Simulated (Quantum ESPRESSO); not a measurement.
# Bands by layer and vacuum level of the (100) face of wurtzite CdS (20-atom slab), part 5 of 6

Aim: the bands that angle-resolved photoemission would see on the (100) face of wurtzite CdS (20-atom slab), and the vacuum level. Spin–orbit coupling is left out of the bands unless a step names it.

Quantum ESPRESSO 7.5; DFT, PBEsol, plane waves, ultrasoft GBRV pseudopotentials, scalar-relativistic.

So far, gap on the k-mesh (eV): step 3 (self-consistent run) 1.09.

## Step 6: Bands by layer

The bands are solved at chosen points on the fixed potential, and their plane-wave coefficients give each state's share by layer.

Contents of bands.in:

```
&control
  calculation = 'bands'
  prefix = 'pes'
  outdir = './tmp'
  pseudo_dir = './pp'
  verbosity = 'high'
/
&system
  ibrav = 0
  nat = 20
  ntyp = 2
  ecutwfc = 40.0
  ecutrho = 200.0
  occupations = 'smearing'
  nbnd = 117
  smearing = 'fd'
  degauss = 0.00147
/
&electrons
  conv_thr = 1.2e-07
  mixing_beta = 0.3
  electron_maxstep = 120
  mixing_mode = 'local-TF'
  diago_full_acc = .true.
/
ATOMIC_SPECIES
Cd 112.4140 cd_pbesol_v1.uspp.F.UPF
S 32.0600 s_pbesol_v1.4.uspp.F.UPF
CELL_PARAMETERS angstrom
 4.149999760 0.000000000 0.000000000
 0.000000000 6.736997560 0.000000000
 0.000000000 0.000000000 28.574022390
ATOMIC_POSITIONS crystal
Cd 1.000000000 0.476324510 0.764814430
S 1.000000000 0.126474770 0.774365850
Cd 0.500000000 0.016886400 0.732484710
S 0.500000000 0.632316480 0.733787760
Cd 0.500000000 0.497780220 0.646353830
S 0.500000000 0.123006680 0.645736340
Cd 1.000000000 0.000000000 0.604815640
S 1.000000000 0.625000000 0.604815640
Cd 1.000000000 0.500000000 0.520963130
S 1.000000000 0.125000000 0.520963130
Cd 0.500000000 0.000000000 0.479036870
S 0.500000000 0.625000000 0.479036870
Cd 0.500000000 0.500000000 0.395184360
S 0.500000000 0.125000000 0.395184360
Cd 1.000000000 -0.002219780 0.353646170
S 1.000000000 0.623006680 0.354263660
Cd 1.000000000 0.516886400 0.267515290
S 1.000000000 0.132316480 0.266212240
Cd 0.500000000 -0.023675490 0.235185570
S 0.500000000 0.626474770 0.225634150
K_POINTS crystal
36
 0.50000000 0.00000000 0.00000000 1
 0.45833333 0.00000000 0.00000000 1
 0.41666667 0.00000000 0.00000000 1
 0.37500000 0.00000000 0.00000000 1
 0.33333333 0.00000000 0.00000000 1
 0.29166667 0.00000000 0.00000000 1
 ! [... 28 more points ...]
 0.50000000 0.16666667 0.00000000 1
 0.50000000 0.08333333 0.00000000 1
```

Launch:

```sh
> OMP_NUM_THREADS=1 mpirun -n 4 pw.x -nk 4 -in bands.in > bands.out
```

What it wrote:

```text
[banner, memory and clock lines left out]
Program PWSCF v.7.5 starts

          URL

     Atomic positions and unit cell read from directory:
     ./tmp/pes.save/

     Message from routine setup:
     using ibrav=0 with symmetry is DISCOURAGED, use correct ibrav instead

     G-vector sticks info

     bravais-lattice index     =            0
     lattice parameter (alat)  =       7.8424  a.u.
     unit-cell volume          =    5391.1628 (a.u.)^3
     number of atoms/cell      =           20
     number of atomic types    =            2
     number of electrons       =       180.00
     number of Kohn-Sham states=          117
     kinetic-energy cutoff     =      40.0000  Ry
     charge density cutoff     =     200.0000  Ry
     Exchange-correlation= SLA  PW   PSX  PSC
                           (   1   4  10   8   0   0   0)

     celldm(1)=   7.842363  celldm(2)=   0.000000  celldm(3)=   0.000000
     celldm(4)=   0.000000  celldm(5)=   0.000000  celldm(6)=   0.000000

     crystal axes: (cart. coord. in units of alat)
               a(1) = (   1.000000   0.000000   0.000000 )
               a(2) = (   0.000000   1.623373   0.000000 )
               a(3) = (   0.000000   0.000000   6.885307 )

     reciprocal axes: (cart. coord. in units 2 pi/alat)
               b(1) = (  1.000000  0.000000  0.000000 )
               b(2) = (  0.000000  0.616001  0.000000 )
               b(3) = (  0.000000  0.000000  0.145237 )

     PseudoPot. # 1 for Cd read from file:
     ./pp/cd_pbesol_v1.uspp.F.UPF
     Pseudo is Ultrasoft + core correction, Zval = 12.0
     Generated by new atomic code, or converted to UPF format
     Using radial grid of  889 points,  6 beta functions with:
                l(1) =   0
                l(2) =   0
                l(3) =   1
                l(4) =   1
                l(5) =   2
                l(6) =   2
     Q(r) pseudized with  6 coefficients,  rinner =    1.000   1.000   1.000
                                                       1.000   1.000

     PseudoPot. # 2 for S  read from file:
     ./pp/s_pbesol_v1.4.uspp.F.UPF
     Pseudo is Ultrasoft + core correction, Zval =  6.0
     Generated by new atomic code, or converted to UPF format
     Using radial grid of  907 points,  6 beta functions with:
                l(1) =   0
                l(2) =   0
                l(3) =   1
                l(4) =   1
                l(5) =   2
                l(6) =   2
     Q(r) pseudized with  8 coefficients,  rinner =    1.300   1.300   1.300
                                                       1.300   1.300

     atomic species   valence    mass     pseudopotential
     Cd               12.00   112.41400     Cd( 1.00)
     S                 6.00    32.06000     S ( 1.00)

      4 Sym. Ops. (no inversion) found ( 2 have fractional translation)

                                    s                        frac. trans.

      isym =  1     identity

 cryst.   s( 1) = (     1          0          0      )
                  (     0          1          0      )
                  (     0          0          1      )

 cart.    s( 1) = (  1.0000000  0.0000000  0.0000000 )
                  (  0.0000000  1.0000000  0.0000000 )
                  (  0.0000000  0.0000000  1.0000000 )

      isym =  2     180 deg rotation - cart. axis [0,1,0]

 cryst.   s( 2) = (    -1          0          0      )    f =(  0.5000000 )
                  (     0          1          0      )       (  0.5000000 )
                  (     0          0         -1      )       ( -0.0000000 )

 cart.    s( 2) = ( -1.0000000  0.0000000  0.0000000 )    f =(  0.5000000 )
                  (  0.0000000  1.0000000  0.0000000 )       (  0.8116865 )
                  (  0.0000000  0.0000000 -1.0000000 )       ( -0.0000000 )

      isym =  3     inv. 180 deg rotation - cart. axis [0,0,1]

 cryst.   s( 3) = (     1          0          0      )    f =(  0.5000000 )
                  (     0          1          0      )       (  0.5000000 )
                  (     0          0         -1      )       ( -0.0000000 )

 cart.    s( 3) = (  1.0000000  0.0000000  0.0000000 )    f =(  0.5000000 )
                  (  0.0000000  1.0000000  0.0000000 )       (  0.8116865 )
                  (  0.0000000  0.0000000 -1.0000000 )       ( -0.0000000 )

      isym =  4     inv. 180 deg rotation - cart. axis [1,0,0]

 cryst.   s( 4) = (    -1          0          0      )
                  (     0          1          0      )
                  (     0          0          1      )

 cart.    s( 4) = ( -1.0000000  0.0000000  0.0000000 )
                  (  0.0000000  1.0000000  0.0000000 )
                  (  0.0000000  0.0000000  1.0000000 )

   Cartesian axes

     site n.     atom                  positions (alat units)
         1        Cd     tau(   1) = (   1.0000000   0.7732523   5.2659821  )
         2        S      tau(   2) = (   1.0000000   0.2053157   5.3317466  )
         3        Cd     tau(   3) = (   0.5000000   0.0274129   5.0433821  )
         4        S      tau(   4) = (   0.5000000   1.0264855   5.0523540  )
         5        Cd     tau(   5) = (   0.5000000   0.8080830   4.4503445  )
         6        S      tau(   6) = (   0.5000000   0.1996857   4.4460929  )
         7        Cd     tau(   7) = (   1.0000000   0.0000000   4.1643414  )
         8        S      tau(   8) = (   1.0000000   1.0146081   4.1643414  )
         9        Cd     tau(   9) = (   1.0000000   0.8116865   3.5869911  )
        10        S      tau(  10) = (   1.0000000   0.2029216   3.5869911  )
        11        Cd     tau(  11) = (   0.5000000   0.0000000   3.2983159  )
        12        S      tau(  12) = (   0.5000000   1.0146081   3.2983159  )
        13        Cd     tau(  13) = (   0.5000000   0.8116865   2.7209656  )
        14        S      tau(  14) = (   0.5000000   0.2029216   2.7209656  )
        15        Cd     tau(  15) = (   1.0000000  -0.0036035   2.4349624  )
        16        S      tau(  16) = (   1.0000000   1.0113722   2.4392141  )
        17        Cd     tau(  17) = (   1.0000000   0.8390994   1.8419249  )
        18        S      tau(  18) = (   1.0000000   0.2147990   1.8329530  )
        19        Cd     tau(  19) = (   0.5000000  -0.0384342   1.6193249  )
        20        S      tau(  20) = (   0.5000000   1.0170022   1.5535604  )

   Crystallographic axes

     site n.     atom                  positions (cryst. coord.)
         1        Cd     tau(   1) = (  1.0000000  0.4763245  0.7648144  )
         2        S      tau(   2) = (  1.0000000  0.1264748  0.7743659  )
         3        Cd     tau(   3) = (  0.5000000  0.0168864  0.7324847  )
         4        S      tau(   4) = (  0.5000000  0.6323165  0.7337878  )
[...]
k(   13) = (   0.0000000   0.0000000   0.0000000), wk =   0.0555556
        k(   14) = (   0.0000000   0.0513334   0.0000000), wk =   0.0555556
        k(   15) = (   0.0000000   0.1026669   0.0000000), wk =   0.0555556
        k(   16) = (   0.0000000   0.1540003   0.0000000), wk =   0.0555556
[...]
cryst. coord.
[...]
k(   29) = (   0.4166667   0.5000000   0.0000000), wk =   0.0555556
        k(   30) = (   0.4583333   0.5000000   0.0000000), wk =   0.0555556
        k(   31) = (   0.5000000   0.5000000   0.0000000), wk =   0.0555556
        k(   32) = (   0.5000000   0.4166667   0.0000000), wk =   0.0555556
        k(   33) = (   0.5000000   0.3333333   0.0000000), wk =   0.0555556
        k(   34) = (   0.5000000   0.2500000   0.0000000), wk =   0.0555556
        k(   35) = (   0.5000000   0.1666667   0.0000000), wk =   0.0555556
        k(   36) = (   0.5000000   0.0833333   0.0000000), wk =   0.0555556

     Dense  grid:   257629 G-vectors     FFT dimensions: (  36,  60, 243)

     Smooth grid:   184201 G-vectors     FFT dimensions: (  32,  54, 225)

     Dynamical RAM for                 wfc:      41.12 MB

     Dynamical RAM for     wfc (w. buffer):      41.12 MB

     Dynamical RAM for           str. fact:       7.86 MB

     Dynamical RAM for           local pot:       0.00 MB

     Dynamical RAM for          nlocal pot:     126.51 MB

     Dynamical RAM for                qrad:       2.27 MB

     Dynamical RAM for          rho,v,vnew:      23.81 MB

     Dynamical RAM for           G-vectors:      16.15 MB

     Dynamical RAM for          h,s,v(r/c):       2.51 MB

     Dynamical RAM for          <psi|beta>:       0.64 MB

     Dynamical RAM for                 psi:      82.23 MB

     Dynamical RAM for                hpsi:      82.23 MB

     Dynamical RAM for                spsi:      82.23 MB

     Dynamical RAM for      wfcinit/wfcrot:      82.55 MB

     Dynamical RAM for           addusdens:     195.57 MB

     Check: negative core charge=   -0.000001

     The potential is recalculated from file :
     ./tmp/pes.save/charge-density

     negative rho (up, down):  2.058E-01 0.000E+00
     Starting wfcs are  130 randomized atomic wfcs

     Band Structure Calculation
     Davidson diagonalization with overlap

     Computing kpt #:     1  of     9 on this pool
     c_bands:  1 eigenvalues not converged

     Computing kpt #:     2  of     9 on this pool

     Computing kpt #:     3  of     9 on this pool

     Computing kpt #:     4  of     9 on this pool

     Computing kpt #:     5  of     9 on this pool

     Computing kpt #:     6  of     9 on this pool

     Computing kpt #:     7  of     9 on this pool

     Computing kpt #:     8  of     9 on this pool

     Computing kpt #:     9  of     9 on this pool

     ethr =  6.67E-11,  avg # of iterations =102.6

     End of band structure calculation

          k = 0.5000 0.0000 0.0000 ( 23064 PWs)   bands (ev):

   -10.6920 -10.6920 -10.6753 -10.6753 -10.5387 -10.5387 -10.5022 -10.5022
   -10.0743 -10.0743  -6.3886  -6.3886  -6.3551  -6.3551  -6.3261  -6.3261
    -6.3134  -6.3134  -6.2872  -6.2872  -6.2576  -6.2576  -6.2111  -6.2111
    -6.2026  -6.2026  -6.1393  -6.1393  -6.1252  -6.1252  -6.1157  -6.1157
    -6.0789  -6.0789  -6.0373  -6.0373  -6.0210  -6.0210  -5.9866  -5.9866
    -5.9410  -5.9410  -5.8943  -5.8943  -5.8729  -5.8729  -5.7453  -5.7453
    -5.7289  -5.7289  -5.6801  -5.6801  -5.5859  -5.5859  -5.4513  -5.4513
    -5.3500  -5.3500  -5.2922  -5.2922  -2.8440  -2.8440  -2.6397  -2.6397
    -2.5260  -2.5260  -2.2011  -2.2011  -1.9585  -1.9585  -1.4189  -1.4189
    -1.3160  -1.3160  -1.1528  -1.1528  -0.7946  -0.7946  -0.5106  -0.5106
    -0.1311  -0.1311  -0.0599  -0.0599   0.1162   0.1162   0.3934   0.3934
     0.6987   0.6987   4.4344   4.4344   4.9795   4.9795   5.2769   5.2769
     5.4109   5.4109   5.8784   5.8784   6.0753   6.0753   6.1726   6.1726
     7.1577   7.1577   7.2423   7.2423   7.4566   7.4566   7.7778   7.7778
     7.9337   7.9337   8.0184   8.0184   8.6945

          k = 0.4583 0.0000 0.0000 ( 23108 PWs)   bands (ev):

   -10.7160 -10.6952 -10.6739 -10.6670 -10.5450 -10.5349 -10.5031 -10.5031
   -10.0758 -10.0758  -6.3936  -6.3932  -6.3542  -6.3531  -6.3308  -6.3233
[...]
7.9377   7.9544   8.0183   8.0304   8.4413

          k = 0.4167 0.0000 0.0000 ( 23100 PWs)   bands (ev):

[...]
7.9640   8.0387   8.0461   8.0685   8.2758

          k = 0.3750 0.0000 0.0000 ( 23084 PWs)   bands (ev):

[...]
7.9509   8.0618   8.0634   8.2756   8.2803

          k = 0.3333 0.0000 0.0000 ( 23048 PWs)   bands (ev):

[...]
7.9449   8.0651   8.0787   8.3425   8.4001

          k = 0.2917 0.0000 0.0000 ( 23042 PWs)   bands (ev):

[...]
7.8878   8.0654   8.1167   8.2809   8.3957

          k = 0.2500 0.0000 0.0000 ( 23028 PWs)   bands (ev):

[...]
7.8413   8.0465   8.1490   8.3018   8.3095

          k = 0.2083 0.0000 0.0000 ( 22994 PWs)   bands (ev):

[...]
7.9611   8.0405   8.0715   8.1893   8.3268

          k = 0.1667 0.0000 0.0000 ( 23012 PWs)   bands (ev):

[...]
7.9791   7.9887   8.0949   8.1408   8.1547

          k = 0.1250 0.0000 0.0000 ( 22986 PWs)   bands (ev):

[...]
7.9511   7.9561   8.0375   8.1647   8.1702

          k = 0.0833 0.0000 0.0000 ( 22941 PWs)   bands (ev):

[...]
7.9464   8.0028   8.0670   8.1331   8.1346

          k = 0.0417 0.0000 0.0000 ( 22957 PWs)   bands (ev):

[...]
7.9923   8.0454   8.0612   8.1770   8.2007

          k = 0.0000 0.0000 0.0000 ( 22975 PWs)   bands (ev):

[...]
7.9993   8.0102   8.1220   8.2604   8.2615

          k = 0.0000 0.0513 0.0000 ( 22927 PWs)   bands (ev):

[...]
7.9363   8.0183   8.1611   8.2566   8.2930

          k = 0.0000 0.1027 0.0000 ( 22979 PWs)   bands (ev):

[...]
7.7426   8.0732   8.0739   8.1526   8.2740

          k = 0.0000 0.1540 0.0000 ( 23032 PWs)   bands (ev):

[...]
7.7901   7.7967   7.9639   8.0760   8.1603

[...]
k = 0.4167 0.3080 0.0000 ( 23032 PWs)   bands (ev):

[...]
7.9543   7.9543   8.2316   8.2316   8.4895

          k = 0.4583 0.3080 0.0000 ( 23024 PWs)   bands (ev):

[...]
8.0291   8.0291   8.2983   8.2983   8.6070

          k = 0.5000 0.3080 0.0000 ( 23024 PWs)   bands (ev):

[...]
8.0542   8.0542   8.3280   8.3280   8.6531

          k = 0.5000 0.2567 0.0000 ( 23018 PWs)   bands (ev):

[...]
8.0974   8.0974   8.2579   8.2579   8.6163

          k = 0.5000 0.2053 0.0000 ( 23086 PWs)   bands (ev):

[...]
8.0965   8.0965   8.1336   8.1336   8.5729

          k = 0.5000 0.1540 0.0000 ( 23068 PWs)   bands (ev):

[...]
8.0467   8.0467   8.0871   8.0871   8.4947

          k = 0.5000 0.1027 0.0000 ( 23060 PWs)   bands (ev):

[...]
7.9975   7.9975   8.0790   8.0790   8.5101

          k = 0.5000 0.0513 0.0000 ( 23070 PWs)   bands (ev):

[...]
-5.7267  -5.7267  -5.6777  -5.6777  -5.5861  -5.5861  -5.4551  -5.4551
    -5.3555  -5.3555  -5.2950  -5.2950  -2.8635  -2.8635  -2.6630  -2.6630
    -2.5393  -2.5393  -2.2361  -2.2361  -2.0077  -2.0077  -1.3577  -1.3577
    -1.2476  -1.2476  -1.1203  -1.1203  -0.7726  -0.7726  -0.4779  -0.4779
    -0.0936  -0.0936  -0.0254  -0.0254   0.0933   0.0933   0.3714   0.3714
     0.6978   0.6978   4.4146   4.4146   4.9205   4.9205   5.2654   5.2654
     5.3679   5.3679   5.8665   5.8665   6.1446   6.1446   6.2567   6.2567
     7.1092   7.1092   7.2143   7.2143   7.3633   7.3633   7.7516   7.7516
     7.9535   7.9535   8.0414   8.0414   8.6547

     XML data file, pseudopotentials, collected wavefunctions

                                        0.00s GPU  (     896 calls)
```

Wall time 31 min (4 MPI ranks of Arm Neoverse V1, shared host).

A(k,E), total over k along the path and E. Zero: valence-band maximum.

Values in eV⁻¹, 12 rows by 16 columns, each cell a mean:
```
 5.6  5.6  5.9  5.7  5.3  4.8  6.3  6.7  6.5  7.1  7.4  6.4  5.1  4.9  5.8  5.7
 5.8  5.9  5.8  5.6  4.6  4.0  3.7  4.3  4.7  4.7  4.9  4.9  4.7  4.8  5.2  5.6
 5.0  4.6  3.8  3.7  4.3  4.4  4.4  5.4  6.0  6.4  6.4  6.4  6.5  6.1  5.2  5.1
 1.1  1.3  2.1  2.4  2.4  2.7  3.3  3.2  2.6  1.7  1.1  1.1  1.3  1.5  1.5  1.1
 0.4  0.4  0.5  0.8  1.7  2.0  1.4  0.7  0.6  0.5  0.4  0.4  0.4  0.4  0.4  0.4
 0.9  1.0  1.6  2.6  4.1  4.8  4.0  3.1  2.6  1.8  1.3  1.0  0.9  0.8  0.8  0.8
 6.5  6.7  7.1  7.9  8.4  8.4  9.3 10.3 11.0 10.4  9.7  9.3  8.8  8.3  7.3  6.7
 7.1  7.0  7.5  7.1  5.8  5.2  5.5  5.6  5.3  6.0  6.3  6.5  7.1  7.6  8.1  7.3
 6.7  6.9  6.0  4.3  3.6  3.5  3.6  4.6  4.9  5.5  5.9  4.7  2.6  2.2  3.8  6.1
 4.6  4.1  3.7  3.6  3.7  3.8  3.2  2.2  2.1  2.2  2.7  4.3  6.3  6.7  5.7  4.8
 1.1  1.1  1.0  1.0  1.0  1.0  0.9  0.8  0.8  0.8  0.9  1.0  1.1  1.2  1.2  1.1
10.6 10.2  9.6  9.2  9.2  9.1  8.8  8.1  8.0  8.3  8.9  9.6 10.2 10.4 10.7 10.7
```
Columns: k along the path (Å⁻¹) from 0 to 2.45 (not evenly spaced); rows upwards: E (eV) from -7.09 to 6.30.

A(k,E), top over k along the path and E. Zero: valence-band maximum.

Values in eV⁻¹, 12 rows by 16 columns, each cell a mean:
```
1.41 1.29 1.27 1.15 0.91 0.80 1.07 1.34 1.37 1.53 1.54 1.18 0.87 0.83 1.15 1.43
1.02 1.07 1.08 1.18 1.08 0.98 0.90 0.95 1.02 1.05 1.07 1.05 1.00 1.02 1.05 1.01
0.98 0.88 0.71 0.69 0.82 0.86 0.92 1.11 1.20 1.20 1.24 1.30 1.34 1.27 1.01 0.99
0.34 0.41 0.56 0.60 0.54 0.55 0.71 0.74 0.64 0.49 0.31 0.30 0.35 0.39 0.41 0.35
0.09 0.09 0.11 0.18 0.39 0.48 0.32 0.16 0.14 0.12 0.10 0.10 0.10 0.10 0.09 0.09
0.24 0.28 0.40 0.65 1.06 1.24 1.08 0.87 0.73 0.51 0.36 0.27 0.23 0.23 0.23 0.23
1.39 1.52 1.62 1.67 1.60 1.59 1.77 2.02 2.20 2.17 2.09 2.08 2.10 2.02 1.65 1.41
1.50 1.35 1.41 1.46 1.23 1.06 1.10 1.07 1.00 1.10 1.10 1.10 1.11 1.19 1.50 1.55
1.26 1.37 1.19 0.81 0.66 0.64 0.77 0.99 1.05 1.20 1.34 1.08 0.58 0.48 0.76 1.14
0.82 0.70 0.60 0.62 0.67 0.67 0.50 0.28 0.26 0.27 0.35 0.68 1.17 1.27 1.05 0.87
0.24 0.23 0.22 0.21 0.21 0.21 0.19 0.18 0.17 0.18 0.19 0.21 0.24 0.25 0.25 0.24
2.63 2.56 2.48 2.41 2.38 2.36 2.31 2.21 2.20 2.26 2.38 2.51 2.58 2.62 2.63 2.64
```
Columns: k along the path (Å⁻¹) from 0 to 2.45 (not evenly spaced); rows upwards: E (eV) from -7.09 to 6.30.

[end of part 5 of 6]

[Logs are printed without paths, hosts, clocks, repeated set-up lines and the standing remarks that a program may print on its own settings, such as how far it seeks lower states.]

[Hosts, paths, dates, database ids (printed as entryN), source tags and the programs' standing remarks are cut or masked in the printed files.]

[Maps of the electrostatic potential energy from the unnamed code leave out the sawtooth potential of an applied field or a dipole correction, so their vacuum need not be flat; work functions include it.]
